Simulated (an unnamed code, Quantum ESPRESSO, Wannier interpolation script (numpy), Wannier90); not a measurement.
# NaBi: spin Hall conductivity from Wannier functions, part 2 of 2

How well does NaBi turn a charge current into a spin current?

Quantum ESPRESSO and Wannier90; PBE, plane waves, spinors with spin–orbit coupling; Wannier interpolation.

So far. Step 2 (The state with spin–orbit coupling): The run, held to time reversal, converged; its Fermi energy lies at 7.87 eV on this program's zero.

**7. Check of the interpolation**

Level of this step: PBE plane-wave DFT on spinors with spin-orbit coupling, PseudoDojo norm-conserving fully relativistic potentials; Wannier interpolation (Wannier90).

Before any sum the model is held against the path.

w.win

```
(the same file with)
geninterp = true
```

Command:

```
> OMP_NUM_THREADS=1 postw90.x w > geninterp.out
```

Log:

```text
[excerpt: banners, tables of k-points and intermediate centres left out]
                                    SYSTEM
                                    ------
                              Lattice Vectors (Ang)
                    a_1     3.405204   0.000000   0.000000
                    a_2     0.000000   3.405204   0.000000
                    a_3     0.000000   0.000000   4.867139
                   Unit Cell Volume:      56.43648  (Ang^3)
                        Reciprocal-Space Vectors (Ang^-1)
                    b_1     1.845172   0.000000   0.000000
                    b_2     0.000000   1.845172   0.000000
                    b_3     0.000000   0.000000   1.290940
 *----------------------------------------------------------------------------*
 |   Site       Fractional Coordinate          Cartesian Coordinate (Ang)     |
 +----------------------------------------------------------------------------+
 | na   1   0.50000   0.50000   0.50000   |    1.70260   1.70260   2.43357    |
 | bi   1   0.00000   0.00000   0.00000   |    0.00000   0.00000   0.00000    |
 *----------------------------------------------------------------------------*
 *-------------------------------- POSTW90 -----------------------------------*
 |  Number of Wannier Functions               :                16             |
 |  Number of electrons per state             :                 1             |
 |  Scissor shift applied to conduction bands :             0.000             |
 |  Number of valence bands                   :       not defined             |
 |  Fermi energy (eV)                         :             0.000             |
 |  Output verbosity (1=low, 5=high)          :                 1             |
 |  Timing Level (1=low, 5=high)              :                 1             |
[... cut ...]
 *----------------------------------------------------------------------------*
 *----------------------------------------------------------------------------*
 *------------------------Generic Band Interpolation--------------------------*
 |  Compute Properties at given k-points      :                 T             |
 |  Calculate band gradients                  :                 F             |
 |  Write data into a single file             :                 T             |
 *----------------------------------------------------------------------------*
 *---------------------------------- K-MESH ----------------------------------*
 +----------------------------------------------------------------------------+
 |                    Distance to Nearest-Neighbour Shells                    |
 |                    ------------------------------------                    |
 |          Shell             Distance (Ang^-1)          Multiplicity         |
 |          -----             -----------------          ------------         |
 +----------------------------------------------------------------------------+
 | The b-vectors are chosen automatically                                     |
 | The following shells are used:                       1,  2                 |
 +----------------------------------------------------------------------------+
 |                        Shell   # Nearest-Neighbours                        |
 |                        -----   --------------------                        |
 |                          1               2                                 |
 |                          2               4                                 |
 +----------------------------------------------------------------------------+
 | Completeness relation is fully satisfied [Eq. (B1), PRB 56, 12847 (1997)]  |
 +----------------------------------------------------------------------------+
 |                  b_k Vectors (Ang^-1) and Weights (Ang^2)                  |
 |                  ----------------------------------------                  |
 |            No.         b_k(x)      b_k(y)      b_k(z)        w_b           |
 |            ---        --------------------------------     --------        |
 +----------------------------------------------------------------------------+
 |                           b_k Directions (Ang^-1)                          |
 |                           -----------------------                          |
 |            No.           x           y           z                         |
 |            ---        --------------------------------                     |
 +----------------------------------------------------------------------------+
 Reading restart information from file w.chk :
 written on   at 22:07:09 ... done
 *---------------------------------------------------------------------------*
 |                      Generic Band Interpolation routines                  |
 *---------------------------------------------------------------------------*
 |                                All done.                                  |
 *---------------------------------------------------------------------------*
 *===========================================================================*
 *===========================================================================*
 All done: postw90 exiting
```

Wannier model against the run's bands. Electronic bands along the path, in eV, zero at the Fermi level; # counts the bands kept:

| point | #1 | #2 | #3 | #4 | #5 | #6 | #7 | #8 |
| --- | --- | --- | --- | --- | --- | --- | --- | --- |
| Γ | -2.29 | -2.29 | 0.39 | 0.39 | 2.08 | 2.08 | 3.74 | 3.74 |
| halfway | -2.23 | -2.23 | -1.03 | -1.03 | 1.32 | 1.32 | 3.63 | 3.63 |
| X | -4.49 | -4.49 | -0.47 | -0.47 | 2.97 | 2.97 | 4.57 | 4.57 |
| halfway | -3.85 | -3.85 | -0.33 | -0.33 | 0.90 | 0.90 | 4.60 | 4.60 |
| M | -3.40 | -3.40 | -2.03 | -2.03 | 1.58 | 1.58 | 2.42 | 2.42 |
| halfway | -2.00 | -2.00 | -0.53 | -0.53 | -0.14 | -0.14 | 2.22 | 2.22 |
| Γ | -2.29 | -2.29 | 0.39 | 0.39 | 2.08 | 2.08 | 3.74 | 3.74 |
| halfway | -3.55 | -3.55 | 1.72 | 1.72 | 3.26 | 3.26 | 4.06 | 4.06 |
| Z | -4.42 | -4.42 | 1.82 | 1.82 | 4.31 | 4.31 | 6.47 | 6.47 |
| halfway | -3.47 | -3.47 | -1.32 | -1.32 | 3.68 | 3.68 | 4.64 | 4.64 |
| R | -4.12 | -4.12 | -1.91 | -1.91 | 1.27 | 1.27 | 4.50 | 4.50 |

The same for DFT:

| point | #1 | #2 | #3 | #4 | #5 | #6 | #7 | #8 |
| --- | --- | --- | --- | --- | --- | --- | --- | --- |
| Γ | -2.29 | -2.29 | 0.39 | 0.39 | 2.08 | 2.08 | 3.74 | 3.74 |
| X | -4.49 | -4.49 | -0.47 | -0.47 | 2.97 | 2.97 | 4.19 | 4.19 |
| M | -3.40 | -3.40 | -2.03 | -2.03 | 1.58 | 1.58 | 2.42 | 2.42 |
| Γ | -2.29 | -2.29 | 0.39 | 0.39 | 2.08 | 2.08 | 3.74 | 3.74 |
| Z | -4.36 | -4.36 | 1.90 | 1.90 | 3.97 | 3.97 | 6.20 | 6.20 |
| R | -4.18 | -4.18 | -2.10 | -2.10 | 1.27 | 1.27 | 4.50 | 4.50 |

The first set of electronic bands as a text plot (rows in eV, shown from -4.5 to 2.1 only):

```
    2.0 |**      *                     **   ****              *
    1.7 |  *                  **           *      ******
    1.4 |   *****       *   **  *                *             *
    1.2 |                  *     **      **     *       *       *
    0.9 |                **
    0.6 |                          *   **      *         *
    0.3 |***                               ****
    0.1 |   *                       **   **
   -0.2 |              ***            ***
   -0.5 |    *    *****               *                   *
   -0.8 |       **
   -1.0 |     **          *         **
   -1.3 |                                                  *
   -1.6 |                  *       *
   -1.9 |                   *    **   *****                     *
   -2.1 | *****              ****          ***              *  *
   -2.4 |*                          **        **             **
   -2.7 |      *
   -3.0 |                          *            *
   -3.3 |                    *  ***              *          *
   -3.5 |       *          ** **                  *        * *
   -3.8 |                **                              **   *
   -4.1 |        *     **                          *    *      **
   -4.4 |         *****                             ****
         Γ         X          M               Γ       Z         R
```

Read from the output:

- miss along the path near the Fermi energy, r.m.s.: 0.1133 eV
- miss along the path near the Fermi energy, largest: 0.5152 eV

**8. Sums over the zone**

Now the model is summed over the zone. Several meshes show the convergence; the finer ones use the symmetry of the state to skip equivalent points.

A script takes Wannier90's subspace and gauge as they are, with no iterations of its own, and reads the exact spin matrices. Pairs of states closer than 0.02 eV are damped in the spin and orbital sums (the key broadening serves the optics alone). Meshes are rounded to multiples of the Wannier mesh, and the results are averaged over the point group, which imposes its zeros and equalities. The key l_leaves_out drops the listed p shells from the orbital operator. 

berry.in

```
seed = w
model = wannier90
reduce_mesh = true
fermi_energy = 7.87093
temperature = 100
threads = 2
electrons = 6
meshes = 28 28 21  60 60 45  92 92 69
outer_window = -4.13 25.16
frozen_window = -4.13 10.87
l_leaves_out = 2  # p shells of the metals
broadening = 0.2
```

Command:

```
> python berry.py berry.in
```

Log:

```text
Wannier interpolation of Berry-phase quantities

 bands 34, functions 16, k-points 48 (4 4 3), neighbours 6
 states in the outer window: 24 to 32; frozen: 6 to 10
 subspace: Omega_I = 28.4167 A^2 [...]; least singular value of the projections 2.33e-01; [...]; share on the trial orbitals 0.9376
 total spread 45.2473 A^2
   n      centre (A)                     spread (A^2)
   1    1.7026    1.7026    2.4336     3.3265
   2    1.7026    1.7026    2.4336     3.3265
   3    1.7026    1.7026    2.4336     3.5733
   4    1.7026    1.7026    2.4336     3.5733
   5    1.7026    1.7026    2.4336     3.6136
   6    1.7026    1.7026    2.4336     3.6136
[...]
sums are averaged over 32 operations of the point group (16 with time reversal)
 Fermi level of the model for 6 electrons at 100 K: 7.8011 eV (-70 meV from the typed one)
 model ready after 2 s

 anomalous Hall conductivity at the Fermi level (S/cm)
   mesh            T = 0: yz          zx          xy    |  T: yz          zx          xy       seconds   points summed
   28   28   21          0.0         0.0         0.0  |         0.0         0.0         0.0       2.9     16464
   60   60   45          0.0         0.0         0.0  |         0.0         0.0         0.0       2.5     13824
   92   92   69          0.0         0.0         0.0  |         0.0         0.0         0.0       8.0     44928
 mesh 28 28 21: spin Hall z:xy x:yz y:zx      87.5     286.9     263.1; orbital     937.5     186.7     766.4; Nernst   0.000   0.000   0.000
 mesh 60 60 45: spin Hall z:xy x:yz y:zx      84.4     286.1     262.1; orbital     942.4     185.6     767.3; Nernst   0.000   0.000   0.000
 mesh 92 92 69: spin Hall z:xy x:yz y:zx      81.7     285.2     262.6; orbital     935.1     184.4     764.0; Nernst   0.000   0.000   0.000
 largest part removed by the averaging on the shifted mesh 28 28 21 (noise of model and mesh): ahc 0, shc 2, ohc 9

 at the Fermi level, T = 100 K: states below 5.998, density of states 0.499 /eV a cell
[...]
plasma energies xx yy zz (eV):    6.438    6.438    2.997
[...]
spin Hall conductivity ((hbar/e) S/cm); rows current, columns field
   x         0.0        0.0        0.0
             0.0        0.0      285.2
             0.0     -262.6        0.0
   y         0.0        0.0     -285.2
             0.0        0.0        0.0
           262.6        0.0        0.0
   z         0.0       81.7        0.0
           -81.7        0.0        0.0
             0.0        0.0        0.0
 orbital (atom-centred) Hall conductivity ((hbar/e) S/cm); rows current, columns field
   x         0.0        0.0        0.0
             0.0        0.0      184.4
             0.0     -764.0        0.0
   y         0.0        0.0     -184.4
             0.0        0.0        0.0
           764.0        0.0        0.0
   z         0.0      935.1        0.0
          -935.1        0.0        0.0
             0.0        0.0        0.0
[...]
done after 15 s
```

It took 15 s on 2 threads; peak memory 0.12 GiB.

The model misses the run's bands near the Fermi energy by more than 50 meV r.m.s. or 400 meV, so its sums are not taken as properties.

Numbers from this step:

```yaml
least_singular_value_of_the_projections: 0.2334
miss_along_the_path_near_the_fermi_energy_r_m_s: 0.1133 eV
miss_along_the_path_near_the_fermi_energy_largest: 0.5152 eV
```

**9. Spin Hall conductivity by postw90**

postw90 gives one component by its own formula, as a check of size and sign.

w.win

```
(the same file with)
berry = true
berry_task = shc
shc_method = qiao
berry_kmesh = 32 32 24
shc_alpha = 2
shc_beta = 3
shc_gamma = 1
kubo_adpt_smr = false
kubo_smr_fixed_en_width = 0.1
fermi_energy_min = 6.8709
fermi_energy_max = 8.8709
fermi_energy_step = 0.1
```

Command:

```
> OMP_NUM_THREADS=1 mpirun -n 2 postw90.x w > shc.out
```

Log:

```text
[excerpt: banners, tables of k-points and intermediate centres left out]
                                    SYSTEM
                                    ------
                              Lattice Vectors (Ang)
                    a_1     3.405204   0.000000   0.000000
                    a_2     0.000000   3.405204   0.000000
                    a_3     0.000000   0.000000   4.867139
                   Unit Cell Volume:      56.43648  (Ang^3)
                        Reciprocal-Space Vectors (Ang^-1)
                    b_1     1.845172   0.000000   0.000000
                    b_2     0.000000   1.845172   0.000000
                    b_3     0.000000   0.000000   1.290940
 *----------------------------------------------------------------------------*
 |   Site       Fractional Coordinate          Cartesian Coordinate (Ang)     |
 +----------------------------------------------------------------------------+
 | na   1   0.50000   0.50000   0.50000   |    1.70260   1.70260   2.43357    |
 | bi   1   0.00000   0.00000   0.00000   |    0.00000   0.00000   0.00000    |
 *----------------------------------------------------------------------------*
 *-------------------------------- POSTW90 -----------------------------------*
 |  Number of Wannier Functions               :                16             |
 |  Number of electrons per state             :                 1             |
 |  Scissor shift applied to conduction bands :             0.000             |
 |  Number of valence bands                   :       not defined             |
 |  Fermi energy     :      21 steps from    6.871 to    8.871 eV             |
 |  Output verbosity (1=low, 5=high)          :                 1             |
 |  Timing Level (1=low, 5=high)              :                 1             |
[... cut ...]
 +----------------------------------------------------------------------------+
 | Completeness relation is fully satisfied [Eq. (B1), PRB 56, 12847 (1997)]  |
 +----------------------------------------------------------------------------+
 |                  b_k Vectors (Ang^-1) and Weights (Ang^2)                  |
 |                  ----------------------------------------                  |
 |            No.         b_k(x)      b_k(y)      b_k(z)        w_b           |
 |            ---        --------------------------------     --------        |
 +----------------------------------------------------------------------------+
 |                           b_k Directions (Ang^-1)                          |
 |                           -----------------------                          |
 |            No.           x           y           z                         |
 |            ---        --------------------------------                     |
 +----------------------------------------------------------------------------+
 Reading restart information from file w.chk :
 written on   at 22:07:09 ... done
 Reading overlaps from w.mmn in get_AA_R
 Reading spin matrices from w.spn in get_SS_R : Created
 Reading spin matrices from w.spn in get_SHC_R : Created
 Reading overlaps from w.mmn in get_SHC_R
 Properties calculated in module  b e r r y
   * Spin Hall Conductivity
     Qiao's SHC (Phys.Rev.B 98.214402)
     Fermi energy scan
 Calculation started
   k-points       wall      diff
 Interpolation grid: 32 32 24
 Using fixed smearing
       fixed smearing width    0.100 eV
 Output data files related to Spin Hall conductivity:
   * w-shc-fermiscan.dat
 All done: postw90 exiting
```

T = 0 K, mesh [32, 32, 24]. The spin Hall conductivity, x:yz by shift of the Fermi energy, zero at the Fermi energy typed for the model:

| shift of the Fermi energy (eV) | spin Hall conductivity, x:yz ((hbar/e) S/cm) |
| --- | --- |
| -1.000 | 278 |
| -0.900 | 260 |
| -0.800 | 268 |
| -0.700 | 280 |
| -0.600 | 279 |
| -0.500 | 290 |
| -0.400 | 300 |
| -0.300 | 304 |
| -0.200 | 293 |
| -0.100 | 279 |
| 0.000 | 274 |
| 0.100 | 271 |
| 0.200 | 270 |
| 0.300 | 264 |
| 0.400 | 270 |
| 0.500 | 291 |
| 0.600 | 287 |
| 0.700 | 295 |
| 0.800 | 302 |
| 0.900 | 307 |
| 1.000 | 315 |

The scan is centred on the Fermi energy typed for the model. At zero temperature and on this coarse mesh it is a rough check.

**10. What came out**

```yaml
hall_conductivities: none obtained
```

In words: No Hall value is taken from this chain: the model missed its limits, as told above.

[Logs and program files are shortened in this print: banners, set-up blocks, solver, clock and traceback lines can be left out without a mark of their own.]

[Logs are printed without paths, hosts, clocks, repeated set-up lines and the standing remarks that a program may print on its own settings, such as how far it seeks lower states.]

[Hosts, paths, dates, database ids (printed as entryN), source tags and the programs' standing remarks are cut or masked in the printed files.]

[Where a cell is said to come from a database of computed structures, the database is the Materials Project.]

[Lattice constants of own cells that a recipe calls measured were typed without a cited source.]

[This study's Quantum ESPRESSO runs used version 7.5.]
